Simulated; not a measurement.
# The complex Tl_Li-Te_F in LiF (Fm-3m) at charge +1

How does the lattice of LiF (Fm-3m) respond to Tl_Li-Te_F at charge +1, and which states lie at the filling edge? The model is a cell of 54 host atoms with 1 Li and 1 F taken out and 1 Tl and 1 Te put in.

Main program and level: unnamed code; plane-wave PAW DFT, PBEsol; relaxation and single points of a defect supercell at fixed charge in a uniform background.

## Step 1: The structure

The cell holds 54 atoms: 26 Li, 26 F, 1 Te and 1 Tl. Cell: a = 8.499 Å, b = 8.499 Å, c = 8.499 Å, α = 60.0°, β = 60.0°, γ = 60.0°. It derives from LiF (space group Fm-3m). Nearest the centre at fractional (0.583, 0.583, 0.417): Te28 at 1.00 Å, Tl51 at 1.00 Å, Li33 at 2.24 Å, Li45 at 2.24 Å, F44 at 2.24 Å, F32 at 2.24 Å, Li35 at 2.24 Å, Li47 at 2.24 Å. The cell carries charge +1.

The host's dielectric constants go in as inputs: 2.09 for the electrons alone, 9.46 with the ions, from a response run on this crystal (DFPT, PBEsol) at that run's own cell.

The cell's shortest repeat is 8.5 Å.

## Step 2: Relaxing the atoms, PBEsol

Each atom starts 0.05 Å or so off its site in a random direction: a symmetric start keeps its symmetry, and would miss off-centre moves and Jahn–Teller distortions. Forces are taken at one point at (¼, ¼, ¼). The cell holds 1 electron fewer than the neutral one, with a uniform background that keeps it neutral on the whole.

The input, qp1.relax/input.yaml:

```yaml
crystal:
  lattice:
    - [0.0, 6.00988155, 6.00988155]
    - [6.00988155, 0.0, 6.00988155]
    - [6.00988155, 6.00988155, 0.0]
  atoms:
    - { symbol: Li, position: [0.0, 0.0, 0.0] }
    - { symbol: F, position: [0.16666667, 0.16666667, 0.16666667] }
    - { symbol: Li, position: [0.0, 0.0, 0.33333333] }
    - { symbol: F, position: [0.16666667, 0.16666667, 0.5] }
    - { symbol: Li, position: [0.0, 0.0, 0.66666667] }
    - { symbol: F, position: [0.16666667, 0.16666667, 0.83333333] }
    - { symbol: Li, position: [0.0, 0.33333333, 0.0] }
    - { symbol: F, position: [0.16666667, 0.5, 0.16666667] }
    - { symbol: Li, position: [0.0, 0.33333333, 0.33333333] }
    - { symbol: F, position: [0.16666667, 0.5, 0.5] }
    - { symbol: Li, position: [0.0, 0.33333333, 0.66666667] }
    - { symbol: F, position: [0.16666667, 0.5, 0.83333333] }
    - { symbol: Li, position: [0.0, 0.66666667, 0.0] }
    - { symbol: F, position: [0.16666667, 0.83333333, 0.16666667] }
    - { symbol: Li, position: [0.0, 0.66666667, 0.33333333] }
    - { symbol: F, position: [0.16666667, 0.83333333, 0.5] }
    - { symbol: Li, position: [0.0, 0.66666667, 0.66666667] }
    - { symbol: F, position: [0.16666667, 0.83333333, 0.83333333] }
    - { symbol: Li, position: [0.33333333, 0.0, 0.0] }
    - { symbol: F, position: [0.5, 0.16666667, 0.16666667] }
    - { symbol: Li, position: [0.33333333, 0.0, 0.33333333] }
    - { symbol: F, position: [0.5, 0.16666667, 0.5] }
    - { symbol: Li, position: [0.33333333, 0.0, 0.66666667] }
    - { symbol: F, position: [0.5, 0.16666667, 0.83333333] }
    - { symbol: Li, position: [0.33333333, 0.33333333, 0.0] }
    - { symbol: F, position: [0.5, 0.5, 0.16666667] }
    - { symbol: Li, position: [0.33333333, 0.33333333, 0.33333333] }
    - { symbol: Te, position: [0.5, 0.5, 0.5] }
    - { symbol: Li, position: [0.33333333, 0.33333333, 0.66666667] }
    - { symbol: F, position: [0.5, 0.5, 0.83333333] }
    - { symbol: Li, position: [0.33333333, 0.66666667, 0.0] }
    - { symbol: F, position: [0.5, 0.83333333, 0.16666667] }
    - { symbol: Li, position: [0.33333333, 0.66666667, 0.33333333] }
    - { symbol: F, position: [0.5, 0.83333333, 0.5] }
    - { symbol: Li, position: [0.33333333, 0.66666667, 0.66666667] }
    - { symbol: F, position: [0.5, 0.83333333, 0.83333333] }
    - { symbol: Li, position: [0.66666667, 0.0, 0.0] }
    - { symbol: F, position: [0.83333333, 0.16666667, 0.16666667] }
    - { symbol: Li, position: [0.66666667, 0.0, 0.33333333] }
    - { symbol: F, position: [0.83333333, 0.16666667, 0.5] }
    - { symbol: Li, position: [0.66666667, 0.0, 0.66666667] }
    - { symbol: F, position: [0.83333333, 0.16666667, 0.83333333] }
    - { symbol: Li, position: [0.66666667, 0.33333333, 0.0] }
    - { symbol: F, position: [0.83333333, 0.5, 0.16666667] }
    - { symbol: Li, position: [0.66666667, 0.33333333, 0.33333333] }
    - { symbol: F, position: [0.83333333, 0.5, 0.5] }
    - { symbol: Li, position: [0.66666667, 0.33333333, 0.66666667] }
    - { symbol: F, position: [0.83333333, 0.5, 0.83333333] }
    - { symbol: Li, position: [0.66666667, 0.66666667, 0.0] }
    - { symbol: F, position: [0.83333333, 0.83333333, 0.16666667] }
    - { symbol: Tl, position: [0.66666667, 0.66666667, 0.33333333] }
    - { symbol: F, position: [0.83333333, 0.83333333, 0.5] }
    - { symbol: Li, position: [0.66666667, 0.66666667, 0.66666667] }
    - { symbol: F, position: [0.83333333, 0.83333333, 0.83333333] }
  host:
    repeats: [3, 3, 3]
    atoms:
      - { symbol: Li, position: [0.0, 0.0, 0.0] }
      - { symbol: F, position: [0.5, 0.5, 0.5] }
total_charge: 1
basis:
  ecutwfc: 420
  xc_grid: 2
hamiltonian:
  xc: pbesol
  pseudopotentials: { kind: paw, paw: { folder: soft_1 }, xc_functional: pbe }
kpoints:
  mp_grid: { grid: [1, 1, 1], shift: [0.25, 0.25, 0.25] }
scf:
  occupations: { method: fixed }
  max_iter: 100
output:
  forces: true
  charged_corrections:
    epsilon: 2.09
    static_epsilon: 9.46
    defect_position: [0.583333, 0.583333, 0.416667]
relax:
  f_tol: 0.02
  max_steps: 80
  random_displacement: { amplitude: 0.05, seed: 6548 }
checkpoint:
  write: "../qp1.relax.run"
  compress: false
  write_wavefunctions: true
  write_every: 100000
```

Launch:

```sh
$ dft run input.yaml --threads 4 --pin off --max-ram 7536MiB --backend cpu --events-out ev --progress --plain --runs-dir out
```

Numbers of over 12 decimals in the logs are rounded to 6 here.

Log:

```text
[... repeated set-up lines and file paths are left out, and long positions are rounded to six places ...]
Engine: dft, aarch64-unknown-linux-gnu
Pseudopotentials: kind: paw
Pseudopotential: Li, paw, valence charge 3, recommended cutoff 420 eV (normal), soft_1/Li.paw
Pseudopotential: F, paw, valence charge 7, recommended cutoff 420 eV (normal), soft_1/F.paw
Pseudopotential: Te, paw, valence charge 16, recommended cutoff 420 eV (normal), soft_1/Te.paw
Pseudopotential: Tl, paw, valence charge 13, recommended cutoff 420 eV (normal), soft_1/Tl.paw
Functional definition: PBEsol
  exchange = pbesol_x
  correlation = pbesol_c
Crystal: 54 atoms, lattice volume = 434.138 Å³
Basis set: ecut = 420 eV, 8441 PW (Γ), exchange–correlation on 120×120×120 points (8 copies of the dense FFT grid, shifted against one another)
Bands: 198, of which v1, the nominal top of the filled ones, is band 144 counted from 1 (143 counted from 0)
Symmetry: 1 space group operations
k-points: 1
Non-local potential: Li, projectors of the file, l = 0: 3, l = 1: 2, l = 2: 1
Non-local potential: F, projectors of the file, l = 0: 2, l = 1: 2, l = 2: 1
Non-local potential: Te, projectors of the file, l = 0: 2, l = 1: 2, l = 2: 2, l = 3: 1
Non-local potential: Tl, projectors of the file, l = 0: 2, l = 1: 2, l = 2: 2, l = 3: 1
PAW form: soft (Blöchl's): semilocal exchange-correlation on the pseudo side does not see the compensation charge
PAW frozen core: F, regenerated for the run's functional, and the local potential with it (the file was generated under x = pbe(κ = 0.804, μ = 0.219515), c = pbe(β = 0.066725))
PAW frozen core: Te, regenerated for the run's functional, and the local potential with it (the file was generated under x = pbe(κ = 0.804, μ = 0.219515), c = pbe(β = 0.066725))
PAW frozen core: Tl, regenerated for the run's functional, and the local potential with it (the file was generated under x = pbe(κ = 0.804, μ = 0.219515), c = pbe(β = 0.066725))
PAW one-centre angular grid: Li, 110 points (default); XC on 64 Gauss nodes
PAW one-centre angular grid: F, 110 points (default); XC on 64 Gauss nodes
PAW one-centre angular grid: Te, 590 points (default); XC on 64 Gauss nodes
PAW one-centre angular grid: Tl, 590 points (default); XC on 64 Gauss nodes
Initial density: superposition of atomic densities (chi_scale 0.1, normalization cell, long waves 29 % of neutral atoms scaled as one to the charged cell's electrons (reshape's long-wave potential 1.29 eV rms, cloud 2.02 Å wide))
Initial wavefunctions: pseudopotential atomic-orbital guess
Functional: x = pbesol(κ = 0.804, μ = 0.123457), c = pbesol(β = 0.046)
SCF iter   1: F=—  HF=-44381.446119 eV  |F-HF|=—  |Δ(HF+E_count)|=         —  Δρ=1.06e-1  dr2=8.66e1  ethr=3.10e-3  ⟨swp⟩=10.0  Hψ=732  notcnv=0  defer=51
preconditioner: auto → Resta (q_TF=auto, 2.548 Å⁻¹)  ε∞=3.0  [insulator: Δε(μ)=2.270 eV  Ē_g=18.929 eV  n_scr=112 (ndim 8)  ℏωp=26.8 eV  f_vac=0.000  ε∞_Penn≈3.0]
SCF iter   2: F=—  HF=-44358.579533 eV  |F-HF|=—  |Δ(HF+E_count)|=    2.29e1  Δρ=4.90e-2  dr2=1.45e1  ethr=3.10e-3  ⟨swp⟩=5.0  Hψ=344  notcnv=0  defer=51
SCF iter   3: F=—  HF=-44354.668640 eV  |F-HF|=—  |Δ(HF+E_count)|=    3.91e0  Δρ=2.00e-2  dr2=2.22e0  ethr=3.10e-3  ⟨swp⟩=3.0  Hψ=328  notcnv=0  defer=51
SCF iter   4: F=—  HF=-44354.046284 eV  |F-HF|=—  |Δ(HF+E_count)|=   6.22e-1  Δρ=5.89e-3  dr2=1.53e-1  ethr=7.70e-4  ⟨swp⟩=3.0  Hψ=297  notcnv=0  defer=52
SCF iter   5: F=—  HF=-44354.042619 eV  |F-HF|=—  |Δ(HF+E_count)|=   3.67e-3  Δρ=2.00e-3  dr2=1.30e-2  ethr=5.30e-5  ⟨swp⟩=3.0  Hψ=309  notcnv=0  defer=51
SCF iter   6: F=—  HF=-44354.043543 eV  |F-HF|=—  |Δ(HF+E_count)|=   9.25e-4  Δρ=1.06e-3  dr2=3.16e-3  ethr=4.51e-6  ⟨swp⟩=2.0  Hψ=265  notcnv=0  defer=52
SCF iter   7: F=—  HF=-44354.043369 eV  |F-HF|=—  |Δ(HF+E_count)|=   1.75e-4  Δρ=3.33e-4  dr2=3.51e-4  ethr=1.10e-6  ⟨swp⟩=2.0  Hψ=310  notcnv=0  defer=52
SCF iter   8: F=—  HF=-44354.043364 eV  |F-HF|=—  |Δ(HF+E_count)|=   4.84e-6  Δρ=6.83e-5  dr2=2.25e-5  ethr=1.22e-7  ⟨swp⟩=2.0  Hψ=263  notcnv=0  defer=52
SCF iter   9: F=-44354.043365 eV  HF=-44354.043367 eV  |F-HF|=1.52e-6  |Δ(HF+E_count)|=   2.82e-6  Δρ=2.93e-5  dr2=2.64e-6  ethr=3.47e-9  ⟨swp⟩=4.0  Hψ=603  notcnv=0
SCF 1 converged in 9 iterations: F = -44354.043365 eV  dr2 = 2.64e-6
  greatest PAW one-centre occupation: 1.000 electrons in one spin orbital (limit 2), on the Li atom at site 46 (counted from 0), in its partial waves of l = 0
relax step   1: F+E_penalty+E_count = -44354.04336537 eV  Δ(F+E_penalty+E_count) = +0.000e0 eV  max|allowed force component| = 1.555e1 eV/Å  Δτ_max = 0.0000 Å  (9 SCF iters, dr2 threshold 1.00e-5 eV, accepted)
[... the SCF cycles and remarks between the steps are left out from here to the last step ...]
relax step   2: F+E_penalty+E_count = -44360.37139765 eV  Δ(F+E_penalty+E_count) = -6.328e0 eV  max|allowed force component| = 5.775e0 eV/Å  Δτ_max = 0.1911 Å  (6 SCF iters, dr2 threshold 1.00e-4 eV, accepted)
relax step   3: F+E_penalty+E_count = -44364.42220130 eV  Δ(F+E_penalty+E_count) = -4.051e0 eV  max|allowed force component| = 2.698e0 eV/Å  Δτ_max = 0.2000 Å  (7 SCF iters, dr2 threshold 1.00e-4 eV, accepted)
relax step   4: F+E_penalty+E_count = -44364.68579571 eV  Δ(F+E_penalty+E_count) = -2.636e-1 eV  max|allowed force component| = 4.896e0 eV/Å  Δτ_max = 0.2000 Å  (6 SCF iters, dr2 threshold 1.00e-4 eV, accepted)
relax step   5: F+E_penalty+E_count = -44365.12281636 eV  Δ(F+E_penalty+E_count) = -4.370e-1 eV  max|allowed force component| = 5.044e-1 eV/Å  Δτ_max = 0.1384 Å  (6 SCF iters, dr2 threshold 1.00e-4 eV, accepted)
relax step   6: F+E_penalty+E_count = -44365.04233828 eV  Δ(F+E_penalty+E_count) = +8.048e-2 eV  max|allowed force component| = 3.884e-1 eV/Å  Δτ_max = 0.2000 Å  (6 SCF iters, dr2 threshold 1.59e-5 eV, rejected (line search))
relax step   7: F+E_penalty+E_count = -44365.16214351 eV  Δ(F+E_penalty+E_count) = -3.933e-2 eV  max|allowed force component| = 1.925e-1 eV/Å  Δτ_max = 0.1000 Å  (8 SCF iters, accepted)
relax step   8: F+E_penalty+E_count = -44365.18106866 eV  Δ(F+E_penalty+E_count) = -1.893e-2 eV  max|allowed force component| = 1.007e-1 eV/Å  Δτ_max = 0.1000 Å  (7 SCF iters, dr2 threshold 2.32e-6 eV, accepted)
relax step   9: F+E_penalty+E_count = -44365.20932079 eV  Δ(F+E_penalty+E_count) = -2.825e-2 eV  max|allowed force component| = 2.066e-1 eV/Å  Δτ_max = 0.1476 Å  (7 SCF iters, dr2 threshold 1.48e-6 eV, accepted)
relax step  10: F+E_penalty+E_count = -44365.23493820 eV  Δ(F+E_penalty+E_count) = -2.562e-2 eV  max|allowed force component| = 3.481e-1 eV/Å  Δτ_max = 0.1952 Å  (7 SCF iters, dr2 threshold 1.17e-5 eV, accepted)
relax step  11: F+E_penalty+E_count = -44365.35602601 eV  Δ(F+E_penalty+E_count) = -1.211e-1 eV  max|allowed force component| = 1.385e-1 eV/Å  Δτ_max = 0.2000 Å  (6 SCF iters, dr2 threshold 1.00e-4 eV, accepted)
relax step  12: F+E_penalty+E_count = -44365.41957173 eV  Δ(F+E_penalty+E_count) = -6.355e-2 eV  max|allowed force component| = 1.896e-1 eV/Å  Δτ_max = 0.1950 Å  (8 SCF iters, dr2 threshold 3.04e-6 eV, accepted)
relax step  13: F+E_penalty+E_count = -44365.42111669 eV  Δ(F+E_penalty+E_count) = -1.545e-3 eV  max|allowed force component| = 2.915e-1 eV/Å  Δτ_max = 0.1829 Å  (7 SCF iters, dr2 threshold 5.69e-6 eV, accepted)
relax step  14: F+E_penalty+E_count = -44365.45328328 eV  Δ(F+E_penalty+E_count) = -3.217e-2 eV  max|allowed force component| = 8.109e-2 eV/Å  Δτ_max = 0.0710 Å  (6 SCF iters, dr2 threshold 8.50e-5 eV, accepted)
relax step  15: F+E_penalty+E_count = -44365.45463089 eV  Δ(F+E_penalty+E_count) = -1.348e-3 eV  max|allowed force component| = 6.414e-2 eV/Å  Δτ_max = 0.0152 Å  (6 SCF iters, dr2 threshold 5.09e-7 eV, accepted)
SCF iter   1: F=—  HF=-44365.454307 eV  |F-HF|=—  |Δ(HF+E_count)|=         —  Δρ=4.26e-4  dr2=3.28e-4  ethr=2.02e-6  ⟨swp⟩=5.0  Hψ=369  notcnv=0  defer=52
SCF iter   2: F=—  HF=-44365.454321 eV  |F-HF|=—  |Δ(HF+E_count)|=   1.33e-5  Δρ=2.08e-4  dr2=6.92e-5  ethr=1.14e-7  ⟨swp⟩=2.0  Hψ=291  notcnv=0  defer=51
SCF iter   3: F=—  HF=-44365.454913 eV  |F-HF|=—  |Δ(HF+E_count)|=   5.92e-4  Δρ=5.75e-5  dr2=9.73e-6  ethr=2.40e-8  ⟨swp⟩=2.0  Hψ=266  notcnv=0  defer=50
SCF iter   4: F=—  HF=-44365.454912 eV  |F-HF|=—  |Δ(HF+E_count)|=   5.92e-7  Δρ=2.12e-5  dr2=1.33e-6  ethr=3.38e-9  ⟨swp⟩=2.0  Hψ=261  notcnv=0  defer=50
SCF iter   5: F=-44365.454912 eV  HF=-44365.454912 eV  |F-HF|=6.77e-10  |Δ(HF+E_count)|=   1.22e-7  Δρ=5.21e-6  dr2=8.59e-8  ethr=3.47e-11  ⟨swp⟩=3.0  Hψ=724  notcnv=0
SCF 16 converged in 5 iterations: F = -44365.454912 eV  dr2 = 8.59e-8
relax step  16: F+E_penalty+E_count = -44365.45491195 eV  Δ(F+E_penalty+E_count) = -2.811e-4 eV  max|allowed force component| = 1.269e-2 eV/Å  Δτ_max = 0.0050 Å  (5 SCF iters, accepted)
NSCF: frozen V_eff on 1 k-points
the band table was solved once a step of the walk had ended and its energy, with any forces and stress, was formed, with the checks that follow a solve (951 applications of the Hamiltonian). They found nothing against the state; [...]
SCF converged after 5 iterations
Free energy (F): -44365.454912 eV
Harris-Foulkes:  -44365.454912 eV  (|F-HF|=6.77e-10)
Internal energy: -44365.454912 eV  (E = F + TS)
E sigma→0 (E₀):  -44365.454912 eV
Fermi energy:    6.240509 eV
--- Per-component energies (eV) ---
  E_band       = -2981.712238
  E_kinetic    = 6081.902091
  E_local      = -18483.794514  (includes V_loc(G=0)·N_el)
  E_nonlocal   = 2168.549329
  E_hartree    = 6669.477758
  E_xc         = -2541.499124
  E_vxc        = -3114.262749  (∫ρ·V_xc dr)
  E_paw        = -20384.193852  (= ΣΔE_a)
  E_vpaw       = -2973.084422  (= ΣTr[D̂ρ^β])
  E_aug_tail   = 0.025138  (compensation charges beyond the density's cutoff)
  E_ewald      = -17877.438391
  E_core_change = 1.516653  (= ΣΔE_core)
  E_smearing   = -0.000000  (= −TS)
  E_closure    = -0.000000  (closes the sum)
  E_deformation_potential = 17.305482  (in the stress; not in F)
  Σ components = -44365.454912   (vs F -44365.454912, Δ=0.00e0)
--- Forces (eV/Å), atoms counted from 1 ---
  atom   1  Li    -0.00079124     0.00046135     0.00076183
  atom   2  F     -0.00071493     0.00017271    -0.00025730
  [... 25 atoms left out ...]
  atom  28  Te     0.00285829     0.00454627    -0.00524363
  [... 3 atoms left out ...]
  atom  32  F      0.00020085     0.00046162     0.00065869
  atom  33  Li     0.00031248    -0.00432285    -0.00413579
  atom  34  F     -0.00562435     0.00185694     0.00119808
  atom  35  Li    -0.00092900     0.00094519    -0.00052880
  [... 8 atoms left out ...]
  atom  44  F      0.00134233     0.00135278     0.00026744
  atom  45  Li     0.00033726     0.00201489    -0.00129362
  atom  46  F      0.00133538    -0.00174524    -0.00036088
  atom  47  Li    -0.00093081    -0.00360106    -0.00218869
  [... 3 atoms left out ...]
  atom  51  Tl     0.00272441     0.01269254    -0.00530114
  [... 3 atoms left out ...]
  max |Σ_I F_I| component: 2.55e-4 eV/Å
--- Charged-cell corrections in eV (Makov–Payne, q = +1.000 e, ε = 9.460) ---
  F (periodic)     = -44365.454912  (uncorrected; the corrections below are reported, never added to it)
  E_corr1          = +0.290309  (monopole, q²α_M/2εL)
  F Makov-Payne    = -44365.164603  (F + E_corr1; no measured alignment; for a localised charge, not one spread in a band: unchecked)
  no potential alignment in this run, which stands beside a crystal: run the host's input off dft write-host-input, and read the two finished runs by dft place-levels (neither reads a slab, a wire or a sheet, whose cell leaves a vacuum)
--- Band table (eV) ---
  k-point 0: bands = ["-37.9009", "-37.7924", "-37.7899", "-37.7399", [... 190 left out ...] "19.5054", "19.6118", "19.7331", "19.8462"]
--- Relaxed structure (16 steps of the walk, 15 accepted, 0 SCFs on fresh bases) ---
  F+E_penalty+E_count = -44365.45491195 eV   max|allowed force component| = 1.269e-2 eV/Å
  atoms:
    - { symbol: Li, position: [0.001441, 0.006128, -0.011680] }
    - { symbol: F, position: [0.165141, 0.168915, 0.158683] }
    [... 25 atoms left out ...]
    - { symbol: Te, position: [0.546501, 0.421946, 0.578952] }
    [... 3 atoms left out ...]
    - { symbol: F, position: [0.471544, 0.854903, 0.144997] }
    - { symbol: Li, position: [0.325110, 0.666239, 0.330467] }
    - { symbol: F, position: [0.476314, 0.862958, 0.518889] }
    - { symbol: Li, position: [0.293830, 0.708059, 0.671642] }
    [... 8 atoms left out ...]
    - { symbol: F, position: [0.852329, 0.482858, 0.127386] }
    - { symbol: Li, position: [0.700478, 0.305179, 0.306843] }
    - { symbol: F, position: [0.892510, 0.489509, 0.497095] }
    - { symbol: Li, position: [0.730638, 0.401313, 0.733035] }
    [... 3 atoms left out ...]
    - { symbol: Tl, position: [0.677098, 0.682566, 0.311928] }
    [... 3 atoms left out ...]
```

Wall time 72 s (4 threads of Arm Neoverse V1, shared host); peak memory 0.89 GiB.

The steps of the relaxation:

| step | energy less that of the first step (eV) | largest force component (eV/Å) |
| --- | --- | --- |
| 1 | 0.0000 | 15.5473 |
| 2 | -6.3280 | 5.7753 |
| 3 | -10.3788 | 2.6978 |
| 4 | -10.6424 | 4.8956 |
| 5 | -11.0795 | 0.5044 |
| 6 | -10.9990 | 0.3884 |
| 7 | -11.1188 | 0.1925 |
| 8 | -11.1377 | 0.1007 |
| 9 | -11.1660 | 0.2066 |
| 10 | -11.1916 | 0.3481 |
| 11 | -11.3127 | 0.1385 |
| 12 | -11.3762 | 0.1896 |
| 13 | -11.3778 | 0.2915 |
| 14 | -11.4099 | 0.0811 |
| 15 | -11.4113 | 0.0641 |
| 16 | -11.4115 | 0.0127 |

Relaxation step 6 was tried and not accepted.

The atoms that moved most (Å, from the sites as typed, ahead of the random displacement, the mean shift of all atoms taken out):

| atom | dx | dy | dz | length |
| --- | --- | --- | --- | --- |
| Li47 | 0.807 | 0.787 | 0.788 | 1.375 |
| Te28 | 0.005 | 0.757 | -0.195 | 0.782 |
| F46 | -0.081 | 0.341 | 0.288 | 0.454 |
| F30 | 0.344 | 0.292 | -0.008 | 0.452 |
| F40 | -0.401 | 0.090 | -0.026 | 0.411 |
| Li29 | 0.026 | -0.192 | -0.346 | 0.397 |
| F44 | -0.339 | -0.119 | 0.006 | 0.360 |
| Li35 | 0.278 | -0.204 | 0.006 | 0.345 |

The largest force component ends at 0.0127 eV/Å, within the tolerance of 0.02 eV/Å. The energy fell by 11.41 eV, counted from the randomly displaced start.

The atoms nearest to the centre after the run:

| atom | distance (Å) |
| --- | --- |
| Tl51 | 1.162 |
| Te28 | 1.410 |
| Li33 | 2.323 |
| Li35 | 2.496 |
| F32 | 2.497 |
| F34 | 2.519 |
| Li45 | 2.525 |
| F44 | 2.555 |

(Continued in part 2 of 2.)

[Logs are printed without paths, hosts, clocks, repeated set-up lines and the standing remarks that a program may print on its own settings, such as how far it seeks lower states.]

[Hosts, paths, dates, database ids (printed as entryN), source tags and the programs' standing remarks are cut or masked in the printed files.]

[A defect's name tells the site on which it was built; relaxed atoms can leave that site.]

[For some hosts the program warned that the k-mesh of the response run may be too coarse for force constants and the static dielectric constant; such warnings are not shown here.]
